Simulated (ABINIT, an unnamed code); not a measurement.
# Excitons of K2Se (Fm-3m): kernels and approximations, part 2 of 3

Aim: the absorption spectrum of K2Se (Fm-3m) with electron-hole interaction, and what each part of the kernel does.

ABINIT 10.8.3 and the unnamed code; LDA and many-body steps on it, plane waves. Known limits of the many-body steps: not at the basis limit; no spin-orbit coupling; coarse k mesh; bindings not settled in the k mesh.

So far. Step 4 (Self-energy, 2×2×2 mesh, 76 bands, screening to 98 eV): The gap on the mesh goes from 1.90 eV to 3.06 eV, a correction of +1.16 eV. Step 5 (Excitons): The lowest state lies at 2.408 eV, 0.791 eV under the direct gap.

## Step 6: Triplet (no exchange term)

Level of this step: Bethe-Salpeter equation on LDA with a scissors shift, plane waves, norm-conserving pseudopotentials (ABINIT).

Contents of run.abi:

```
acell 3*1.0 Angstrom
rprim 
  -0.000000000000 3.838000000000 3.838000000000
  3.838000000000 -0.000000000000 3.838000000000
  3.838000000000 3.838000000000 -0.000000000000
ntypat 2
znucl 19 34
natom 3
typat 1 1 2
xred 
  0.250000000000 0.250000000000 0.250000000000
  0.750000000000 0.750000000000 0.750000000000
  0.000000000000 0.000000000000 0.000000000000
pp_dirpath "pseudos"
pseudos "K.upf, Se.upf"
ecut 48
ngkpt 2 2 2
nshiftk 1
shiftk 0 0 0
kptopt 1
chksymbreak 0
istwfk *1
occopt 1
irdwfk 1
optdriver 99
bs_calctype 1
mbpt_sciss 1.161 eV
bs_loband 19
nband 23
bs_exchange_term 0
bs_coulomb_term 11
bs_coupling 0
bs_algorithm 1
bs_freq_mesh 0 7 0.05 eV
zcut 0.15 eV
ecuteps 3.6
ecutwfn 24
inclvkb 2
irdscr 1
indata_prefix "in"
outdata_prefix "out"
tmpdata_prefix "tmp"
```

Started as:

```sh
$ OMP_NUM_THREADS=1 mpirun -n 4 abinit run.abi > log
```

Numbers of over 12 decimals in the logs are rounded to 6 here.

The log of the run:

```text
.Version 10.8.3 of ABINIT. v10.8.2 released Aug 2026.

 Symmetries : space group Fm -3 m (#225); Bravais cF (face-center cubic)
[... echo of the input left out ...]
== DATASET  1 ==================================================================
-   mpi_nproc: 4, omp_nthreads: 1 (-1 if OMP is not activated)

--- !DatasetInfo
iteration_state: {dtset: 1, }
dimensions: {natom: 3, nkpt: 3, mband: 23, nsppol: 1, nspinor: 1, nspden: 1, mpw: 4314, }
cutoff_energies: {ecut:  24.0, pawecutdg:  -1.0, }
electrons: {nelect:   4.20000000E+01, charge:   0.00000000E+00, occopt:   1.00000000E+00, tsmear:   1.00000000E-02, }

 Exciton: Calculation of dielectric properties by solving the Bethe-Salpeter equation
 in frequency domain and reciprocal space on a transitions basis set.
 Based on a program developed by L. Reining, V. Olevano, F. Sottile,
 S. Albrecht, and G. Onida. Incorporated in ABINIT by M. Giantomassi.

.Using double precision arithmetic ; gwpc =  8

[... cell and pseudopotentials left out ...]
--------------------------------------------------------------------------------

 ==== K-mesh for the wavefunctions ====
 Number of points in the irreducible wedge :     3
[... list of points left out ...]
 Together with 48 symmetry operations and time-reversal symmetry
 yields     8 points in the full Brillouin Zone.

 ==== Q-mesh for the screening function ====
 Number of points in the irreducible wedge :     3
[... list of points left out ...]
 Together with 48 symmetry operations and time-reversal symmetry
 yields     8 points in the full Brillouin Zone.

 vcoul_init : cutoff-mode = AUXILIARY_FUNCTION
 q-points for optical limit:   1
     1)      0.000010    0.000020    0.000030
 setmesh: FFT mesh size selected  =    32x   32x   32
[...]
q = (  1.154314  1.154314  0.000000) [r.l.u.]
 Number of electrons calculated from density =   41.7768; Expected =   42.0000
 average of density, n =  0.054751
 r_s =    1.6337
 omega_plasma =   22.5711 [eV]

. Writing resonant excitonic Hamiltonian on file out_BSR; file size=   0.00 [Gb].
 Direct diagonalization of the resonant excitonic Hamiltonian, Matrix size= 48
. Using LAPACK sequential version.
 Excitonic eigenvalues in eV up to n=   32
   2.32846   2.33193   2.33212   3.55754   3.56099   3.56111   3.59813   3.59963
   3.61352   4.37904   4.38124   4.38209   4.51543   4.54280   4.54304   4.64735
   4.68651   4.69150   4.75750   4.77321   4.78014   4.78464   4.90963   4.91042
   4.91406   5.02949   5.03156   5.03456   5.04350   5.07642   5.07761   5.14401

 First excitonic eigenvalue=    2.33 [eV]
 Last  excitonic eigenvalue=    6.02 [eV]

 GW  direct gap       3.20  0.00 [eV]
 EXC direct gap       2.33  0.00 [eV]
 EXC binding energy   0.87  0.00 [eV]

 Excitonic eigenvalues up to the GW energy gap [eV]
  1 (  2.33  0.00)
  2 (  2.33  0.00)
  3 (  2.33  0.00)

 Macroscopic dielectric function:
 omega [eV] <KS_RPA_nlf>  <GW_RPA_nlf>  <BSE>
   0.0000   4.2971   0.0000   3.3319   0.0000   4.2759   0.0000
   0.0500   4.2983   0.0076   3.3323   0.0023   4.2770   0.0067
   0.1000   4.3020   0.0153   3.3334   0.0045   4.2803   0.0135
[...]
0.4000   4.3794   0.0652   3.3562   0.0186   4.3482   0.0566
   0.4500   4.4022   0.0747   3.3628   0.0211   4.3681   0.0646

 Writing KS-RPA macroscopic dielectric function without local fields to file: out_RPA_NLF_MDF
 Writing GW-RPA macroscopic dielectric function without local fields to file: out_GW_NLF_MDF
 Writing EXC Macroscopic dielectric function to file: out_EXC_MDF

== END DATASET(S) ==============================================================
================================================================================

 -outvars: echo values of variables after computation  --------
           etotal      0.0000000000E+00
            nband          23
             nkpt           3
          spgroup         225
 [... the other variables as echoed above ...]

 Calculation completed.
```

Hardware: 4 MPI ranks of Intel Xeon Platinum 8488C (Sapphire Rapids), shared host.

The lowest triplet lies at 2.328 eV; without spin-orbit coupling triplets are dark, so no spectrum is read.

## Step 7: Beyond Tamm-Dancoff

Changes to run.abi since step 6:

```diff
@@ -29,5 +29,5 @@
 nband 23
-bs_exchange_term 0
+bs_exchange_term 1
 bs_coulomb_term 11
-bs_coupling 0
+bs_coupling 1
 bs_algorithm 1
```

The log of the run:

```text
.Version 10.8.3 of ABINIT. v10.8.2 released Aug 2026.

 Symmetries : space group Fm -3 m (#225); Bravais cF (face-center cubic)
[... echo of the input left out ...]
== DATASET  1 ==================================================================
-   mpi_nproc: 4, omp_nthreads: 1 (-1 if OMP is not activated)

--- !DatasetInfo
iteration_state: {dtset: 1, }
dimensions: {natom: 3, nkpt: 3, mband: 23, nsppol: 1, nspinor: 1, nspden: 1, mpw: 4314, }
cutoff_energies: {ecut:  24.0, pawecutdg:  -1.0, }
electrons: {nelect:   4.20000000E+01, charge:   0.00000000E+00, occopt:   1.00000000E+00, tsmear:   1.00000000E-02, }

 Exciton: Calculation of dielectric properties by solving the Bethe-Salpeter equation
 in frequency domain and reciprocal space on a transitions basis set.
 Based on a program developed by L. Reining, V. Olevano, F. Sottile,
 S. Albrecht, and G. Onida. Incorporated in ABINIT by M. Giantomassi.

.Using double precision arithmetic ; gwpc =  8

[... cell and pseudopotentials left out ...]
--------------------------------------------------------------------------------

 ==== K-mesh for the wavefunctions ====
 Number of points in the irreducible wedge :     3
[... list of points left out ...]
 Together with 48 symmetry operations and time-reversal symmetry
 yields     8 points in the full Brillouin Zone.

 ==== Q-mesh for the screening function ====
 Number of points in the irreducible wedge :     3
[... list of points left out ...]
 Together with 48 symmetry operations and time-reversal symmetry
 yields     8 points in the full Brillouin Zone.

 vcoul_init : cutoff-mode = AUXILIARY_FUNCTION
 q-points for optical limit:   1
     1)      0.000010    0.000020    0.000030
 setmesh: FFT mesh size selected  =    32x   32x   32
[...]
q = (  1.332887  0.000000  0.000000) [r.l.u.]
 q = (  0.000000  1.332887  0.000000) [r.l.u.]
 q = (  0.000000  0.000000  1.332887) [r.l.u.]
 q = (  0.000000  1.154314  1.154314) [r.l.u.]
 q = (  1.154314  0.000000  1.154314) [r.l.u.]
 q = (  1.154314  1.154314  0.000000) [r.l.u.]
 Number of electrons calculated from density =   41.7768; Expected =   42.0000
 average of density, n =  0.054751
 r_s =    1.6337
 omega_plasma =   22.5711 [eV]

. Writing resonant excitonic Hamiltonian on file out_BSR; file size=   0.00 [Gb].
. Writing coupling excitonic Hamiltonian on file out_BSC; file size=   0.00 [Gb].
. Direct diagonalization of the full excitonic Hamiltonian, Matrix size= 96
. Using LAPACK sequential version to solve FHv = ev with H positive definite.
 First excitonic eigenvalue:    2.41 [eV].
 Last  excitonic eigenvalue:    6.15 [eV].

 GW  direct gap       3.20  0.00 [eV]
 EXC direct gap       2.41  0.00 [eV]
 EXC binding energy   0.79  0.00 [eV]

 Excitonic eigenvalues up to the GW energy gap [eV]
 49 (  2.41  0.00)
 50 (  2.41  0.00)
 51 (  2.41  0.00)

 Macroscopic dielectric function:
 omega [eV] <KS_RPA_nlf>  <GW_RPA_nlf>  <BSE>
   0.0000   4.2971   0.0000   3.3319   0.0000   3.9242   0.0000
   0.0500   4.2983   0.0076   3.3323   0.0023   3.9251   0.0054
   0.1000   4.3020   0.0153   3.3334   0.0045   3.9278   0.0109
[...]
0.4000   4.3794   0.0652   3.3562   0.0186   3.9826   0.0455
   0.4500   4.4022   0.0747   3.3628   0.0211   3.9986   0.0519

 Writing KS-RPA macroscopic dielectric function without local fields to file: out_RPA_NLF_MDF
 Writing GW-RPA macroscopic dielectric function without local fields to file: out_GW_NLF_MDF
 Writing EXC Macroscopic dielectric function to file: out_EXC_MDF

== END DATASET(S) ==============================================================
================================================================================

 -outvars: echo values of variables after computation  --------
           etotal      0.0000000000E+00
            nband          23
             nkpt           3
          spgroup         225
 [... the other variables as echoed above ...]

 Calculation completed.
```

Hardware: 4 MPI ranks.

Numbers from this step:

```yaml
direct_gap_of_the_transition_levels: 3.198 eV
transitions_in_the_window: 48
lowest_state: 2.41 eV
binding_of_the_lowest_state_below_the_direct_gap: 0.7885 eV
coulomb_term_of_one_mesh_cell: 0.9340 eV
```

The binding is 0.84 times the screened Coulomb term of one mesh cell (0.93 eV), so it is not shown settled.

The lowest state lies at 2.410 eV, 0.788 eV under the direct gap.

## Step 8: Dielectric constant by perturbation theory

This step: unnamed code; DFT, LDA, linear response to an electric field, plane waves, PAW.

The response to a uniform field gives ε∞, a yardstick for the screening that GW builds on its mesh.

Contents of input.yaml:

```yaml
crystal:
  lattice:
    - [0.0, 3.838, 3.838]
    - [3.838, 0.0, 3.838]
    - [3.838, 3.838, 0.0]
  atoms:
    - { symbol: K, position: [0.25, 0.25, 0.25] }
    - { symbol: K, position: [0.75, 0.75, 0.75] }
    - { symbol: Se, position: [0.0, 0.0, 0.0] }
kpoints:
  mp_grid: { grid: [6, 6, 6] }
hamiltonian:
  xc: lda
scf:
  occupations: { method: fixed }
dielectric: {}
```

Started as:

```sh
$ dft run input.yaml --threads 4 --pin off --max-ram 7372MiB --backend cpu --events-out ev --progress --plain --runs-dir out
```

The log of the run:

```text
Engine: dft, x86_64-unknown-linux-gnu
Pseudopotentials: kind: paw
Pseudopotential: K, paw, valence charge 9, recommended cutoff 420 eV (normal), K.paw
Pseudopotential: Se, paw, valence charge 16, recommended cutoff 420 eV (normal), Se.paw
Functional definition: SPW92
  exchange = slater_x
  correlation = pw_c
Crystal: 3 atoms, lattice volume = 113.069 Å³
[...]
site 1:
         0.95435    0.00000    0.00000
        -0.00000    0.95435   -0.00000
         0.00000   -0.00000    0.95435
    site 2:
        -1.90871   -0.00000   -0.00000
         0.00000   -1.90871    0.00000
        -0.00000    0.00000   -1.90871
  Z* charge neutrality: 1.162e-3 e pre-enforcement
  solved inside a basis spanned on kpoints, on 6×6×6 k-points, its susceptibility summed on 10×10×10: ε∞ is read to err by 7.8e-3, Z* by 1.7e-2 e (field_mesh: kpoints solves on kpoints); Z* is corrected for what the basis lacks
[key lines of the parts left out:]
SCF converged after 7 iterations
Free energy (F): -8379.131988 eV
Fermi energy:    2.510672 eV
```

It took 12 s on 4 threads; peak memory 0.76 GiB; 42 s of CPU time.

The field response gives a mean ε∞ of 3.42, which the model screening below takes as its input.

## Step 9: Model screening

This step: ABINIT 10.8.3; Bethe-Salpeter equation on LDA with a scissors shift, plane waves, norm-conserving pseudopotentials.

Changes to run.abi since step 7:

```diff
@@ -28,8 +28,8 @@
 bs_loband 19
-nband 23
+nband 25
 bs_exchange_term 1
-bs_coulomb_term 11
-bs_coupling 1
-bs_algorithm 1
-bs_freq_mesh 0 7 0.05 eV
+bs_coulomb_term 21
+bs_coupling 0
+bs_algorithm 2
+bs_freq_mesh 0 9 0.05 eV
 zcut 0.15 eV
@@ -38,3 +38,6 @@
 inclvkb 2
-irdscr 1
+mdf_epsinf 3.42
+irdden 1
+bs_haydock_niter 300
+bs_haydock_tol -0.02 0
 indata_prefix "in"
```

Started as:

```sh
$ OMP_NUM_THREADS=1 mpirun -n 4 abinit run.abi > log
```

The log of the run:

```text
.Version 10.8.3 of ABINIT. v10.8.2 released Aug 2026.

 Symmetries : space group Fm -3 m (#225); Bravais cF (face-center cubic)
[... echo of the input left out ...]
== DATASET  1 ==================================================================
-   mpi_nproc: 4, omp_nthreads: 1 (-1 if OMP is not activated)

--- !DatasetInfo
iteration_state: {dtset: 1, }
dimensions: {natom: 3, nkpt: 3, mband: 25, nsppol: 1, nspinor: 1, nspden: 1, mpw: 4314, }
cutoff_energies: {ecut:  24.0, pawecutdg:  -1.0, }
[...]
0.0500   4.5888   0.0078   3.5721   0.0024   4.4575   0.0069
   0.1000   4.5926   0.0156   3.5733   0.0047   4.4609   0.0138
[...]
0.4000   4.6714   0.0664   3.5969   0.0193   4.5304   0.0582
   0.4500   4.6946   0.0760   3.6037   0.0218   4.5508   0.0665

== END DATASET(S) ==============================================================
================================================================================

 -outvars: echo values of variables after computation  --------
           etotal      0.0000000000E+00
            nband          25
             nkpt           3
          spgroup         225
 [... the other variables as echoed above ...]

 Calculation completed.
```

Numbers from this step:

| Item | Value |
| --- | --- |
| direct gap of the transition levels | 3.198 eV |
| transitions in the window | 96 |
| Coulomb term of one mesh cell | 1.236 eV |

The ε₂ has structure finer than the step of the table below, so its rows give means over 0.25 eV, whole bins alone (the curve runs from 0 to 9 eV). Peaks (eV: height): BSE 2.200: 13.6, 4.450: 10.7, 4.950: 5.48, 5.500: 5.94; no electron-hole interaction 3.200: 12.0, 4.350: 2.80, 5.450: 11.6, 5.900: 7.00, 6.550: 5.25; Kohn-Sham, no shift 2.050: 11.9, 3.200: 2.77, 4.300: 11.7, 4.750: 6.94, 5.400: 5.21.

Mean over the three Cartesian directions of q; broadening 0.15 eV; transition window only. Limits: finite bands, cutoff and mesh; no spin-orbit coupling; coarse k mesh; exciton not shown settled in the k mesh. ε₂ against photon energy; means over each step:

| photon energy (eV) | BSE | no electron-hole interaction | Kohn-Sham, no shift |
| --- | --- | --- | --- |
| 0.25 | 0.0353 | 0.0119 | 0.0401 |
| 0.50 | 0.0758 | 0.0245 | 0.0870 |
| 0.75 | 0.129 | 0.0387 | 0.151 |
| 1.00 | 0.209 | 0.0557 | 0.253 |
| 1.25 | 0.349 | 0.0771 | 0.450 |
| 1.50 | 0.649 | 0.106 | 0.949 |
| 1.75 | 1.54 | 0.148 | 2.96 |
| 2.00 | 5.84 | 0.215 | 9.56 |
| 2.25 | 10.5 | 0.336 | 4.66 |
| 2.50 | 3.09 | 0.595 | 1.43 |
| 2.75 | 1.17 | 1.36 | 0.943 |
| 3.00 | 0.878 | 5.04 | 1.54 |
| 3.25 | 1.54 | 9.36 | 2.28 |
| 3.50 | 1.66 | 2.84 | 1.31 |
| 3.75 | 1.06 | 1.15 | 2.05 |
| 4.00 | 1.77 | 1.01 | 5.00 |
| 4.25 | 5.51 | 2.08 | 9.58 |
| 4.50 | 8.39 | 1.85 | 6.65 |
| 4.75 | 4.27 | 1.36 | 6.15 |
| 5.00 | 4.66 | 2.95 | 3.52 |
| 5.25 | 3.28 | 6.30 | 3.89 |
| 5.50 | 5.35 | 9.79 | 3.62 |
| 5.75 | 3.47 | 5.96 | 1.28 |
| 6.00 | 1.45 | 5.40 | 1.20 |
| 6.25 | 1.98 | 3.14 | 0.723 |
| 6.50 | 1.21 | 4.52 | 0.311 |
| 6.75 | 0.435 | 2.46 | 0.194 |
| 7.00 | 0.242 | 1.11 | 0.140 |
| 7.25 | 0.168 | 1.17 | 0.107 |
| 7.50 | 0.123 | 0.509 | 0.0858 |
| 7.75 | 0.0945 | 0.259 | 0.0705 |
| 8.00 | 0.0762 | 0.173 | 0.0591 |
| 8.25 | 0.0635 | 0.129 | 0.0502 |
| 8.50 | 0.0534 | 0.101 | 0.0433 |
| 8.75 | 0.0454 | 0.0820 | 0.0377 |

## Step 10: Empty states on the mesh, 4×4×4 mesh, 36 bands

This step: DFT, LDA, plane waves, norm-conserving pseudopotentials.

Contents of run.abi:

```
acell 3*1.0 Angstrom
rprim 
  -0.000000000000 3.838000000000 3.838000000000
  3.838000000000 -0.000000000000 3.838000000000
  3.838000000000 3.838000000000 -0.000000000000
ntypat 2
znucl 19 34
natom 3
typat 1 1 2
xred 
  0.250000000000 0.250000000000 0.250000000000
  0.750000000000 0.750000000000 0.750000000000
  0.000000000000 0.000000000000 0.000000000000
pp_dirpath "pseudos"
pseudos "K.upf, Se.upf"
ecut 48
ngkpt 4 4 4
nshiftk 1
shiftk 0.11 0.21 0.31
kptopt 3
chksymbreak 0
iscf -2
irdden 1
istwfk *1
nband 36
nbdbuf 4
tolwfr 1e-09
nstep 60
prtvol 0
indata_prefix "in"
outdata_prefix "out"
tmpdata_prefix "tmp"
```

The log of the run:

```text
.Version 10.8.3 of ABINIT. v10.8.2 released Aug 2026.

 Symmetries : space group Fm -3 m (#225); Bravais cF (face-center cubic)
[... echo of the input left out ...]
== DATASET  1 ==================================================================
-   mpi_nproc: 4, omp_nthreads: 1 (-1 if OMP is not activated)

--- !DatasetInfo
iteration_state: {dtset: 1, }
dimensions: {natom: 3, nkpt: 64, mband: 36, nsppol: 1, nspinor: 1, nspden: 1, mpw: 12151, }
cutoff_energies: {ecut:  48.0, pawecutdg:  -1.0, }
[...]
-0.41328   -0.32199    0.04195    0.04394    0.04395    0.12263    0.23787    0.23912
   0.30829    0.31141    0.31328    0.32227    0.32645    0.32765    0.39716    0.39800
   0.39882    0.44237    0.44490    0.45271
 prteigrs : prtvol=0 or 1, do not print more k-points.

== END DATASET(S) ==============================================================
================================================================================

 -outvars: echo values of variables after computation  --------
            nband          36
             nkpt          64
          spgroup         225
 [... the other variables as echoed above ...]

 Calculation completed.
```

This step gave:

| Property | Result |
| --- | --- |
| gap | 2.005 eV |
| k of the valence top | -0.4725, -0.4475, 0.0775 |
| k of the conduction bottom | 0.0275, 0.0525, 0.0775 |
| least direct gap | 2.141 eV |
| k points computed | 64 |
| lowest point of the top converged band, above the valence top | 8.875 eV |

On this mesh the gap is 2.005 eV.

(Part 2 of 3 ends here.)

[Paths, hosts, dates, memory and timing lines, banners, echoed tables and standing remarks are left out of the program output.]

[Logs are printed without paths, hosts, clocks, repeated set-up lines and the standing remarks that a program may print on its own settings, such as how far it seeks lower states.]

[Runs of the session that timed out or met a known fault of the program may be left out.]

[Hosts, paths, dates, database ids (printed as entryN), source tags and the programs' standing remarks are cut or masked in the printed files.]

[G0W0 gaps are taken among the corrected bands and points alone; a level outside them can change the order at an edge.]

[Where the unnamed code stands beside ABINIT at settings called matched, ABINIT's density can come from a denser mesh and the files from another edition; pairs whose starting gaps differed by over 0.03 eV were left out, so agreement reads better than it is.]
